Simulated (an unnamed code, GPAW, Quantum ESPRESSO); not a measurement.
# Angle-resolved view of monolayer Al2ZnS4, part 2 of 3

Aim: the bands that angle-resolved photoemission would see on monolayer Al2ZnS4, and the vacuum level.

unnamed code, Quantum ESPRESSO 7.5 and GPAW 26.7.0; DFT, PBEsol, plane-wave PAW, default files, scalar-relativistic (the session's first sound run).

So far, work function, upper face (eV): step 3 (relaxation) 3.38.

### 4. Bands by layer (continued)

Sums over each group's atoms; a table of it gives point samples, which can step over narrow peaks. Table of DOS of the group by E, zero at the Fermi level; 7 of 14 lines; values in states/eV:

| E (eV) | other layers: Zn 3d | other layers: S 3p | layer 1: S 3p | inner group: S 3p | layer 3: S 3p | other layers: S 3s | layer 2: Al 3p |
| --- | --- | --- | --- | --- | --- | --- | --- |
| -17 | 0 | 0 | 0 | 0 | 0 | 0 | 0 |
| -16 | 0 | 3.7e-5 | 0.00859 | 0.00138 | 0.00216 | 7.4e-6 | 0.0507 |
| -15 | 3.1e-4 | 2.5e-4 | 0.0176 | 0.0139 | 0.0120 | 2.5e-4 | 0.574 |
| -14 | 1.4e-4 | 1.7e-4 | 0.00113 | 9.4e-4 | 0.00289 | 0.00124 | 0.0302 |
| -13 | 0 | 0 | 0 | 0 | 3.1e-6 | 2.9e-4 | 3.5e-6 |
| -12 | 0.0907 | 0.0189 | 1.7e-5 | 0.00306 | 4.0e-4 | 1.54 | 2.3e-4 |
| -11 | 0 | 0 | 0 | 0 | 0 | 0 | 0 |
| -10 | 0 | 0 | 0 | 0 | 0 | 0 | 0 |
| -9 | 0 | 0 | 0.0263 | 0.00108 | 0.00479 | 4.2e-6 | 0.00388 |
| -8 | 0.00655 | 5.4e-4 | 0.366 | 0.118 | 0.279 | 3.9e-4 | 0.0466 |
| -7 | 0.0327 | 0.00184 | 0.294 | 0.143 | 0.152 | 8.3e-5 | 0.122 |
| -6 | 12.6 | 0.230 | 0.898 | 0.469 | 0.666 | 0.0292 | 0.332 |
| -5 | 0.201 | 0.336 | 1.65 | 0.759 | 0.370 | 0.0275 | 0.236 |
| -4 | 0.158 | 0.343 | 0.579 | 0.952 | 1.18 | 0.0638 | 0.0493 |
| -3 | 0.0925 | 0.502 | 0.0793 | 1.48 | 0.953 | 0.00473 | 0.0342 |
| -2 | 0.0749 | 0.640 | 0.00173 | 0.0368 | 0.00813 | 0.0140 | 0.00183 |
| -1 | 0.182 | 2.44 | 0.0130 | 0.274 | 0.0523 | 0.0295 | 0.00933 |
| 0 | 0.0371 | 0.294 | 0.0364 | 0.0181 | 0.00212 | 2.2e-4 | 0.247 |
| 1 | 0.00121 | 0.0187 | 0.301 | 0.166 | 0.133 | 2.0e-4 | 0.675 |
| 2 | 0.00196 | 0.0250 | 0.331 | 0.182 | 0.331 | 9.7e-4 | 0.609 |
| 3 | 0.00144 | 0.0348 | 0.238 | 0.0779 | 0.0589 | 0.00277 | 1.28 |

Simulated valence spectra by photon energy, shown to 13 eV, since a deeper line would dwarf them at some energies; the 100 % can be that line's tail at the edge; this run's widths, added to any smearing of the DOS itself: Gaussian 0.1 eV, Lorentzian 0.2 eV. Intensity against binding energy, zero at the Fermi level; values in % of the maximum within 13 eV:

| binding energy (eV) | 21.2 eV | 100 eV | 600 eV | 1486.7 eV | 5414.7 eV |
| --- | --- | --- | --- | --- | --- |
| -1.0 | 0.381 | 0.301 | 0.269 | 0.302 | 0.390 |
| -0.5 | 0.542 | 0.457 | 0.421 | 0.494 | 0.667 |
| 0.0 | 1.71 | 2.79 | 2.09 | 2.65 | 4.23 |
| 0.5 | 3.85 | 1.29 | 3.42 | 4.73 | 6.09 |
| 1.0 | 7.04 | 2.16 | 5.92 | 8.28 | 11.8 |
| 1.5 | 3.63 | 1.31 | 3.04 | 4.01 | 5.06 |
| 2.0 | 4.30 | 1.86 | 3.17 | 3.95 | 5.31 |
| 2.5 | 17.2 | 7.26 | 9.18 | 9.73 | 10.1 |
| 3.0 | 30.3 | 13.7 | 14.7 | 14.7 | 14.2 |
| 3.5 | 41.8 | 25.1 | 18.7 | 18.0 | 20.9 |
| 4.0 | 52.7 | 39.2 | 22.6 | 20.4 | 23.4 |
| 4.5 | 70.5 | 60.8 | 28.7 | 24.0 | 25.1 |
| 5.0 | 87.0 | 84.9 | 35.7 | 28.7 | 28.7 |
| 5.5 | 94.1 | 94.4 | 51.5 | 45.0 | 40.5 |
| 6.0 | 63.8 | 63.1 | 98.5 | 98.4 | 68.0 |
| 6.5 | 60.6 | 54.4 | 71.0 | 70.3 | 52.3 |
| 7.0 | 24.3 | 23.4 | 14.6 | 13.9 | 14.8 |
| 7.5 | 27.1 | 23.6 | 16.2 | 17.7 | 27.2 |
| 8.0 | 28.4 | 29.9 | 15.3 | 15.6 | 23.0 |
| 8.5 | 42.8 | 47.4 | 19.5 | 17.7 | 23.0 |
| 9.0 | 6.35 | 6.92 | 3.18 | 3.01 | 4.11 |
| 9.5 | 1.74 | 1.89 | 1.11 | 1.21 | 2.01 |
| 10.0 | 0.976 | 1.10 | 0.761 | 0.953 | 1.98 |
| 10.5 | 0.663 | 0.814 | 0.668 | 1.01 | 2.64 |
| 11.0 | 0.493 | 0.693 | 0.788 | 1.57 | 5.29 |
| 11.5 | - | 0.771 | 3.41 | 10.2 | 43.3 |
| 12.0 | - | 0.906 | 5.33 | 16.7 | 73.7 |
| 12.5 | - | 0.952 | 2.77 | 7.96 | 33.8 |

Maxima picked by a test of local sharpness, so broad peaks and shoulders can be missing; peaks within 0.45 eV of a curve's cut are left out. Valence peaks, by row, the first 40 of 49 rows:

| photon energy (eV) | binding energy (eV) | height (% of the maximum within 13 eV) | main shell | its share (%) |
| --- | --- | --- | --- | --- |
| 21.2 | 8.45 | 44.85 | S 3p | 94.44 |
| 21.2 | 7.7 | 39.26 | S 3p | 94.82 |
| 21.2 | 6.35 | 68.16 | S 3p | 95.6 |
| 21.2 | 5.4 | 100 | S 3p | 98.86 |
| 21.2 | 4.9 | 89.78 | S 3p | 99.46 |
| 21.2 | 2.8 | 36.89 | S 3p | 99.51 |
| 21.2 | 0.8 | 8.088 | S 3p | 98.24 |
| 100 | 15 | 90.71 | S 3s | 93.34 |
| 100 | 13.55 | 9.66 | S 3s | 81.28 |
| 100 | 8.45 | 49.65 | S 3p | 82.88 |
| 100 | 7.75 | 35.78 | S 3p | 73.78 |
| 100 | 6.3 | 64.17 | S 3p | 83.9 |
| 100 | 5.4 | 100 | S 3p | 92 |
| 100 | 4.9 | 86.75 | S 3p | 94.65 |
| 100 | 2.85 | 15.44 | S 3p | 94.12 |
| 600 | 15 | 60.94 | S 3s | 95.41 |
| 600 | 14.35 | 24.23 | S 3s | 94.05 |
| 600 | 13.5 | 25.53 | S 3s | 94.15 |
| 600 | 11.75 | 7.27 | S 3s | 79.03 |
| 600 | 8.4 | 20.59 | S 3p | 65.9 |
| 600 | 7.7 | 23.02 | S 3p | 59.03 |
| 600 | 6 | 100 | Zn 3d | 76.19 |
| 600 | 4.95 | 36.14 | S 3p | 81.77 |
| 600 | 2.8 | 18.11 | S 3p | 87.68 |
| 600 | 0.8 | 6.839 | S 3p | 67.76 |
| 1487 | 15 | 92.7 | S 3s | 96.64 |
| 1487 | 14.35 | 45.71 | S 3s | 96.43 |
| 1487 | 13.5 | 59.22 | S 3s | 96.81 |
| 1487 | 11.75 | 22.88 | S 3s | 91.03 |
| 1487 | 8.4 | 18.82 | S 3p | 46.24 |
| 1487 | 7.7 | 25.36 | S 3p | 41.21 |
| 1487 | 6 | 100 | Zn 3d | 80.1 |
| 1487 | 4.95 | 29.01 | S 3p | 69.72 |
| 1487 | 2.8 | 18.23 | S 3p | 83.51 |
| 1487 | 0.8 | 9.749 | S 3p | 67.04 |
| 5415 | 15 | 208.6 | S 3s | 97.36 |
| 5415 | 14.3 | 123.9 | S 3s | 97.78 |
| 5415 | 13.5 | 190.4 | S 3s | 97.87 |
| 5415 | 11.75 | 100 | S 3s | 94.94 |
| 5415 | 8.4 | 24.87 | Al 3s | 57.14 |

The planar mean, electrostatic potential oscillates, so the rows of the table below give means over windows of 1 Å about each position, cut where the curve ends. Its maxima inside the range that stand out by 2 % of the span (Å: eV): 2.8: 6.62, 9.5: 3.54, 12.1: -4.83, 14.4: 0.408. Its minima: 8.0: -10.9, 11.3: -8.51, 13.0: -6.53, 16.1: -11.2.

From the Fermi level. Planar mean, electrostatic potential against z; means over each step:

| z (Å) | planar mean, electrostatic potential (eV) |
| --- | --- |
| 0 | 5.23 |
| 1 | 6.22 |
| 2 | 6.62 |
| 3 | 6.62 |
| 4 | 6.62 |
| 5 | 6.60 |
| 6 | 6.25 |
| 7 | 0.389 |
| 8 | -8.92 |
| 9 | 0.232 |
| 10 | 0.735 |
| 11 | -7.24 |
| 12 | -5.30 |
| 13 | -6.05 |
| 14 | -1.94 |
| 15 | -3.77 |
| 16 | -9.54 |
| 17 | -3.43 |
| 18 | 2.80 |
| 19 | 3.24 |
| 20 | 3.26 |
| 21 | 3.26 |
| 22 | 3.26 |
| 23 | 3.58 |

The intensity has structure finer than the step of the table below, so its rows give means over 1 eV, whole bins alone (the curve runs from -17.9 to 1.43 eV). Peaks (eV: height): S K-beta -4.5: 100.0, -0.9: 69.0; S K-beta, E along x -3.0: 102; S K-beta, E along y -3.0: 102; S K-beta, E along z -4.1: 108, -0.8: 132; S L2,3 -15.0: 84.6, -13.5: 98.5, -11.8: 79.5.

Shapes are the site's partial DOS without matrix elements, which overweights lines from ligand s bands. Table of intensity by emission energy less the core level's binding energy, zero at the Fermi level; means over each step; 7 of 11 lines; values in % of the unpolarised maximum:

| emission energy less the core level's binding energy (eV) | S K-beta | S K-beta, E along x | S K-beta, E along y | S K-beta, E along z | S L2,3 | Al K-beta | Al K-beta, E along x |
| --- | --- | --- | --- | --- | --- | --- | --- |
| -17 | 0.487 | 0.460 | 0.460 | 0.542 | 0.582 | 3.61 | 4.08 |
| -16 | 0.917 | 0.759 | 0.759 | 1.23 | 19.7 | 23.2 | 27.9 |
| -15 | 1.47 | 1.24 | 1.24 | 1.92 | 70.9 | 74.3 | 87.2 |
| -14 | 1.43 | 1.26 | 1.26 | 1.76 | 64.3 | 64.2 | 56.1 |
| -13 | 1.41 | 1.28 | 1.28 | 1.67 | 36.9 | 27.3 | 23.1 |
| -12 | 1.78 | 1.66 | 1.66 | 2.03 | 57.5 | 4.42 | 3.96 |
| -11 | 2.18 | 2.20 | 2.20 | 2.14 | 8.97 | 2.54 | 2.39 |
| -10 | 3.86 | 4.09 | 4.09 | 3.39 | 0.323 | 2.80 | 2.81 |
| -9 | 14.8 | 16.7 | 16.7 | 11.1 | 0.679 | 9.67 | 10.7 |
| -8 | 37.8 | 38.8 | 38.8 | 35.9 | 4.66 | 25.6 | 24.8 |
| -7 | 52.1 | 55.5 | 55.5 | 45.1 | 3.37 | 53.9 | 51.9 |
| -6 | 83.4 | 87.8 | 87.8 | 74.6 | 6.42 | 97.1 | 97.9 |
| -5 | 96.2 | 95.9 | 95.9 | 97.0 | 5.64 | 90.1 | 90.4 |
| -4 | 98.0 | 94.3 | 94.3 | 105 | 4.96 | 56.1 | 48.7 |
| -3 | 92.0 | 96.8 | 96.8 | 82.5 | 2.52 | 25.1 | 25.0 |
| -2 | 53.5 | 57.1 | 57.1 | 46.1 | 1.08 | 7.25 | 7.86 |
| -1 | 61.5 | 39.5 | 39.5 | 105 | 2.04 | 6.36 | 6.91 |
| 0 | 24.9 | 16.8 | 16.8 | 40.5 | 0.740 | 7.30 | 6.95 |

Shapes are the site's partial DOS without matrix elements, which overweights lines from ligand s bands. Emission peaks, by row, the first 40 of 44 rows:

| line | energy (eV) | height (%) |
| --- | --- | --- |
| S K-beta | -7.6 | 44.07 |
| S K-beta | -4.5 | 100 |
| S K-beta | -2.95 | 95.69 |
| S K-beta | -0.9 | 69.06 |
| S K-beta, E along x | -4.65 | 98.23 |
| S K-beta, E along x | -2.95 | 102.4 |
| S K-beta, E along y | -4.65 | 98.23 |
| S K-beta, E along y | -2.95 | 102.4 |
| S K-beta, E along z | -7.65 | 45.29 |
| S K-beta, E along z | -4.1 | 107.8 |
| S K-beta, E along z | -0.8 | 133.1 |
| S L2,3 | -15 | 85.15 |
| S L2,3 | -13.5 | 100 |
| S L2,3 | -11.8 | 80.25 |
| S L2,3 | -7.7 | 6.815 |
| S L2,3 | -5.5 | 8.857 |
| S L2,3 | -3.75 | 5.595 |
| Al K-beta | -14.9 | 82.76 |
| Al K-beta | -13.65 | 62.72 |
| Al K-beta | -6.3 | 100 |
| Al K-beta | -5.45 | 98.21 |
| Al K-beta | -0.15 | 9.465 |
| Al K-beta, E along x | -14.95 | 98.3 |
| Al K-beta, E along x | -13.55 | 46.47 |
| Al K-beta, E along x | -6.2 | 98.19 |
| Al K-beta, E along x | -5.55 | 101.4 |
| Al K-beta, E along x | -0.2 | 9.061 |
| Al K-beta, E along y | -14.95 | 98.3 |
| Al K-beta, E along y | -13.55 | 46.47 |
| Al K-beta, E along y | -6.2 | 98.19 |
| Al K-beta, E along y | -5.55 | 101.4 |
| Al K-beta, E along y | -0.2 | 9.061 |
| Al K-beta, E along z | -13.65 | 96.96 |
| Al K-beta, E along z | -7.55 | 40.28 |
| Al K-beta, E along z | -6.35 | 105 |
| Al K-beta, E along z | -5.35 | 93.42 |
| Al K-beta, E along z | -4.55 | 87.36 |
| Al K-beta, E along z | -0.15 | 7.436 |
| Al L2,3 | -15.25 | 35.61 |
| Al L2,3 | -13.55 | 13.15 |

The spectra weight each projected shell by its atomic cross section (Dirac–Hartree–Slater) and angular factor, for linear light with the analyser at 10° from the polarisation. Broadening, on top of any smearing of the DOS itself: a Gaussian of 0.1 eV and a Lorentzian of 0.2 eV plus 0 times the binding energy (full widths), Fermi edge at 300 K. Each atom is damped by exp[−depth/(λ cos θ)], θ = 75° from the normal, λ from the universal curve. Curves are cut 10 eV under the photon energy, above any shell that the free atom's threshold puts out of reach, or at the lower edge of the window: 11.2 eV at 21.2 eV, 17.9 eV at 100 eV, 17.9 eV at 600 eV, 17.9 eV at 1486.7 eV and 17.9 eV at 5414.7 eV. A star in tables and legends marks shells that hold the states left over by the projection (1.1 % of the filled ones), a stand-in for orbitals that the files don't project on. Dipole terms alone, which is rough above 3 keV; no background, satellites or final-state effects.

How the area divides among the shells (%):

| shell | 21.2 eV | 100 eV | 600 eV | 1486.7 eV | 5414.7 eV |
| --- | --- | --- | --- | --- | --- |
| S 3s | 0.0 | 25.4 | 30.4 | 46.6 | 74.0 |
| S 3p | 97.7 | 66.7 | 38.7 | 24.7 | 9.0 |
| Al 3s | 1.1 | 2.9 | 3.7 | 4.9 | 6.1 |
| Al 3p | 0.2 | 3.7 | 1.5 | 0.7 | 0.2 |
| Zn 4s | 0.0 | 0.0 | 0.2 | 0.9 | 3.5 |
| Zn 3d | 0.8 | 1.4 | 25.4 | 22.0 | 7.0 |

Regions along c: top from 14.4 to 20.4 Å, middle from 10.0 to 14.0 Å, bottom from 3.7 to 9.5 Å.

States with weight above 0.08 nearest the zero at K of the zone, within the window kept, -8.0 to 3.6 eV (levels that the program groups as degenerate share a row):

| E (eV) | weight, total | weight, top | weight, middle | weight, bottom |
| --- | --- | --- | --- | --- |
| -4.81 | 1.00 | 0.06 | 0.83 | 0.05 |
| -4.26 | 1.00 | 0.45 | 0.20 | 0.35 |
| -4.08 | 1.00 | 0.13 | 0.67 | 0.12 |
| -3.05 | 1.00 | 0.01 | 0.10 | 0.88 |
| -2.51 | 1.00 | 0.06 | 0.58 | 0.25 |
| -0.65 | 1.00 | 0.01 | 0.03 | 0.94 |
| 0.88 | 1.00 | 0.55 | 0.33 | 0.03 |
| 2.23 | 1.00 | 0.71 | 0.26 | 0.01 |
| 3.26 | 1.00 | 0.31 | 0.63 | 0.02 |
| 3.37 | 1.00 | 0.42 | 0.35 | 0.12 |

States with weight above 0.08 nearest the zero at Γ of the zone, within the window kept, -8.0 to 3.6 eV (levels that the program groups as degenerate share a row):

| E (eV) | weight, total | weight, top | weight, middle | weight, bottom |
| --- | --- | --- | --- | --- |
| -3.21 | 2.00 | 0.07 | 1.84 | 0.01 |
| -2.72 | 2.00 | 0.03 | 1.88 | 0.02 |
| -1.24 | 1.00 | 0.08 | 0.24 | 0.65 |
| 0.09 | 1.00 | 0.85 | 0.10 | 0.03 |
| 0.17 | 2.00 | 0.00 | 0.01 | 1.99 |
| 1.46 | 1.00 | 0.15 | 0.74 | 0.06 |
| 1.84 | 1.00 | 0.04 | 0.88 | 0.02 |
| 2.56 | 2.00 | 1.74 | 0.22 | 0.00 |
| 2.88 | 1.00 | 0.71 | 0.07 | 0.00 |
| 3.58 | 1.00 | 0.03 | 0.11 | 0.85 |

States with weight above 0.08 nearest the zero at M of the zone, within the window kept, -8.0 to 3.6 eV (levels that the program groups as degenerate share a row):

| E (eV) | weight, total | weight, top | weight, middle | weight, bottom |
| --- | --- | --- | --- | --- |
| -4.28 | 1.00 | 0.55 | 0.37 | 0.02 |
| -3.04 | 1.00 | 0.05 | 0.54 | 0.31 |
| -2.88 | 1.00 | 0.04 | 0.88 | 0.02 |
| -1.37 | 1.00 | 0.00 | 0.02 | 0.97 |
| -0.75 | 1.00 | 0.01 | 0.07 | 0.91 |
| -0.12 | 1.00 | 0.85 | 0.11 | 0.01 |
| 0.43 | 1.00 | 0.24 | 0.70 | 0.01 |
| 1.56 | 1.00 | 0.61 | 0.32 | 0.03 |
| 2.97 | 1.00 | 0.28 | 0.57 | 0.06 |
| 3.58 | 1.00 | 0.13 | 0.57 | 0.23 |

The largest force component on a free atom is 0.091 eV/Å. The relaxation held a dispersion term that this run leaves out, so the two needn't agree; the term doesn't enter the levels. The work function differs by 0.12 eV from that of the relaxation's coarser mesh, a measure of the mesh error. At the Fermi level the DOS is 0.89 states/eV a cell, and on the broadened curves S 3p holds 43 % of the total there.

### 5. Quantum ESPRESSO: self-consistent run

This step: DFT, PBEsol, plane waves, ultrasoft GBRV pseudopotentials, scalar-relativistic (Quantum ESPRESSO 7.5).

The main run's cell is run in Quantum ESPRESSO, with other potentials, to see which digits hang on the program.

scf.in reads:

```
&control
  calculation = 'scf'
  prefix = 'pes'
  outdir = './tmp'
  pseudo_dir = './pp'
  tprnfor = .true.
  tefield = .true.
  dipfield = .true.
/
&system
  ibrav = 0
  nat = 7
  ntyp = 3
  ecutwfc = 40.0
  ecutrho = 200.0
  occupations = 'smearing'
  nbnd = 34
  smearing = 'fd'
  degauss = 0.00147
  edir = 3
  emaxpos = 0.98
  eopreg = 0.04
  eamp = 0.0
/
&electrons
  conv_thr = 4.2e-08
  mixing_beta = 0.3
  electron_maxstep = 120
  mixing_mode = 'local-TF'
/
ATOMIC_SPECIES
S 32.0600 s_pbesol_v1.4.uspp.F.UPF
Al 26.9815 al_pbesol_v1.uspp.F.UPF
Zn 65.3800 zn_pbesol_v1.uspp.F.UPF
CELL_PARAMETERS angstrom
 3.696130227 0.000000000 0.000000000
 -1.848065114 3.200942672 0.000000000
 0.000000000 0.000000000 23.983768179
ATOMIC_POSITIONS crystal
S 0.000000000 0.000000000 0.684583217
Al 0.333333333 0.666666667 0.646742830
S 0.333333333 0.666666667 0.555093408
Al 0.666666667 0.333333333 0.496794287
S -0.000000000 -0.000000000 0.451865145
Zn -0.000000000 -0.000000000 0.344203536
S 0.666666667 0.333333333 0.319510101
K_POINTS automatic
12 12 1 0 0 0
```

Launch:

```sh
$ OMP_NUM_THREADS=1 mpirun -n 4 pw.x -nk 4 -in scf.in > scf.out
```

This step gave:

```yaml
free_energy: -7769.6814 eV
fermi_energy: 0.8946 eV
```

### 6. Quantum ESPRESSO: planar potential

pp.x writes the bare plus Hartree potential and average.x takes its planar mean, whose flat part in the vacuum is the vacuum level.

pp.in reads:

```
&inputpp
  prefix = 'pes'
  outdir = './tmp'
  filplot = 'v.dat'
  plot_num = 11
/
```

average.in reads:

```
1
v.dat
1.0
400
3
3.779
```

Launch:

```sh
$ OMP_NUM_THREADS=1 pp.x -in pp.in > pp.out
$ OMP_NUM_THREADS=1 average.x < average.in > average.out
```

This step gave:

| Quantity | Value |
| --- | --- |
| work function, upper face | 3.261 eV |
| work function, lower face | 6.617 eV |

The planar mean, electrostatic potential oscillates, so the rows of the table below give means over windows of 1 Å about each position, cut where the curve ends. Its maxima inside the range that stand out by 2 % of the span (Å: eV): 0.7: 6.62, 9.5: 3.56, 12.6: -5.24, 14.3: 0.446. Its minima: 7.9: -13.7, 10.9: -11.5, 13.3: -10.5, 16.2: -14.2.

From the Fermi level. Planar mean, electrostatic potential against z; means over each step:

| z (Å) | planar mean, electrostatic potential (eV) |
| --- | --- |
| 0 | 5.81 |
| 1 | 6.62 |
| 2 | 6.62 |
| 3 | 6.62 |
| 4 | 6.62 |
| 5 | 6.60 |
| 6 | 6.25 |
| 7 | -0.211 |
| 8 | -11.1 |
| 9 | 0.369 |
| 10 | 0.577 |
| 11 | -9.95 |
| 12 | -7.88 |
| 13 | -8.14 |
| 14 | -2.49 |
| 15 | -5.12 |
| 16 | -12.7 |
| 17 | -4.39 |
| 18 | 2.81 |
| 19 | 3.24 |
| 20 | 3.26 |
| 21 | 3.26 |
| 22 | 3.26 |
| 23 | 3.26 |

### 7. Projected DOS and spectra

projwfc.x splits the states by atom and shell, which the spectra need, since each shell has its own cross section.

projwfc.in reads:

```
&projwfc
  prefix = 'pes'
  outdir = './tmp'
  filpdos = 'pes'
  ngauss = 0
  degauss = 0.00882
  DeltaE = 0.05
  Emin = -29.11
  Emax = 12.89
/
```

Launch:

```sh
$ OMP_NUM_THREADS=1 mpirun -n 4 projwfc.x -in projwfc.in > projwfc.out
```

This step gave:

| Quantity | Value |
| --- | --- |
| share of occupied states in no projected shell | 0.0067 of the occupied states in the window |
| DOS at the Fermi level | 0.8914 states/eV/cell |

The DOS has structure finer than the step of the table below, so its rows give means over 1 eV, whole bins alone (the curve runs from -17.9 to 3.32 eV). Peaks (eV: height): total -13.5: 6.16, -6.4: 15.6, -6.0: 17.7, -2.8: 6.58; S 3p -6.5: 4.34, -5.4: 3.97, -2.8: 5.56, -0.8: 4.71; Zn 3d -6.0: 14.6; Al 3p -6.5: 1.14, 0.8: 1.10, 2.1: 1.31, 3.0: 2.12; S 3s -15.0: 2.85, -14.3: 2.08, -13.5: 4.86, -11.7: 2.43.

DOS against E, zero at the Fermi level; means over each step; 7 of 8 lines; values in states/eV/cell:

| E (eV) | total | S 3p | Zn 3d | Al 3p | S 3s | Al 3s | Zn 4p |
| --- | --- | --- | --- | --- | --- | --- | --- |
| -17 | 0 | 0 | 0 | 0 | 0 | 0 | 0 |
| -16 | 0.619 | 0.0110 | 0 | 0.0836 | 0.402 | 0.119 | 0.00158 |
| -15 | 2.44 | 0.0350 | 3.3e-4 | 0.498 | 1.69 | 0.185 | 0.0181 |
| -14 | 2.07 | 0.0212 | 0.00179 | 0.394 | 1.52 | 0.0673 | 0.0389 |
| -13 | 0.955 | 0.00981 | 0.00393 | 0.119 | 0.743 | 0.0224 | 0.0301 |
| -12 | 1.88 | 0.0137 | 0.104 | 0.00165 | 1.28 | 0.00102 | 0.346 |
| -11 | 0.0395 | 1.4e-4 | 0.00291 | 1.9e-5 | 0.0282 | 1.8e-6 | 0.00773 |
| -10 | 0 | 0 | 0 | 0 | 0 | 0 | 0 |
| -9 | 0.478 | 0.289 | 1.5e-4 | 0.0379 | 0.00855 | 0.138 | 1.2e-4 |
| -8 | 2.27 | 1.37 | 0.0175 | 0.149 | 0.118 | 0.593 | 0.00645 |
| -7 | 2.55 | 1.12 | 0.890 | 0.260 | 0.0580 | 0.175 | 0.00943 |
| -6 | 11.8 | 2.70 | 8.00 | 0.627 | 0.133 | 0.133 | 0.0740 |
| -5 | 4.60 | 3.17 | 0.412 | 0.586 | 0.119 | 0.0874 | 0.0463 |
| -4 | 3.99 | 3.07 | 0.146 | 0.321 | 0.108 | 0.0321 | 0.0782 |
| -3 | 3.78 | 3.18 | 0.100 | 0.143 | 0.0487 | 0.0215 | 0.197 |
| -2 | 1.16 | 0.809 | 0.0859 | 0.0105 | 0.0205 | 0.00442 | 0.167 |
| -1 | 2.95 | 2.40 | 0.150 | 0.0212 | 0.0664 | 0.0153 | 0.231 |
| 0 | 1.06 | 0.409 | 0.0368 | 0.255 | 0.0766 | 0.139 | 0.0415 |
| 1 | 2.18 | 0.461 | 9.3e-4 | 0.604 | 0.126 | 0.601 | 0.00879 |
| 2 | 3.00 | 0.705 | 0.00157 | 0.703 | 0.219 | 0.835 | 0.0103 |

Maxima picked by a test of local sharpness, so broad peaks and shoulders can be missing; peaks within 0.45 eV of a curve's cut are left out. Valence peaks, by row:

| photon energy (eV) | binding energy (eV) | height (% of the maximum within 13 eV) | main shell | its share (%) |
| --- | --- | --- | --- | --- |
| 21.2 | 8.255 | 37.51 | S 3p | 94.25 |
| 21.2 | 5.305 | 100 | S 3p | 97.12 |
| 21.2 | 0.9046 | 8.068 | S 3p | 96.16 |
| 60 | 15.1 | 60.77 | S 3s | 90.78 |
| 60 | 8.355 | 41.73 | S 3p | 80.54 |
| 60 | 5.305 | 100 | S 3p | 92.25 |
| 1487 | 15 | 50.67 | S 3s | 95.42 |
| 1487 | 11.9 | 11.67 | S 3s | 84.39 |
| 1487 | 7.705 | 19.69 | S 3p | 46.74 |
| 1487 | 6.105 | 100 | Zn 3d | 76.87 |
| 1487 | 0.8546 | 9.692 | S 3p | 64.98 |
| 5950 | 15 | 152.6 | S 3s | 96.68 |
| 5950 | 13.65 | 117.6 | S 3s | 97.31 |
| 5950 | 11.9 | 61.9 | S 3s | 91.27 |
| 5950 | 7.755 | 36.16 | Al 3s | 36.82 |
| 5950 | 6.105 | 100 | Zn 3d | 64.97 |
| 5950 | 0.9046 | 19.8 | S 3p | 52.1 |
| 8048 | 14.95 | 198.1 | S 3s | 96.9 |
| 8048 | 13.6 | 158.9 | S 3s | 97.41 |
| 8048 | 11.9 | 87.78 | S 3s | 91.43 |
| 8048 | 7.755 | 43.57 | Al 3s | 39.16 |
| 8048 | 6.105 | 100 | Zn 3d | 58.6 |
| 8048 | 0.9046 | 23.65 | S 3p | 46.79 |

Spectra as before, but with a recipe of its own (widths, and in some runs the light), which changes peak heights and what is resolved: Gaussian 0.6 eV, Lorentzian 0.1 eV plus 0.03 times the binding energy, linear light, analyser at 54.7°, emission 75° from the normal, Fermi edge at 77 K; some photon energies differ too.

[end of part 2 of 3]

[Logs are printed without paths, hosts, clocks, repeated set-up lines and the standing remarks that a program may print on its own settings, such as how far it seeks lower states.]

[Hosts, paths, dates, database ids (printed as entryN), source tags and the programs' standing remarks are cut or masked in the printed files.]

[Maps of the electrostatic potential energy from the unnamed code leave out the sawtooth potential of an applied field or a dipole correction, so their vacuum need not be flat; work functions include it.]
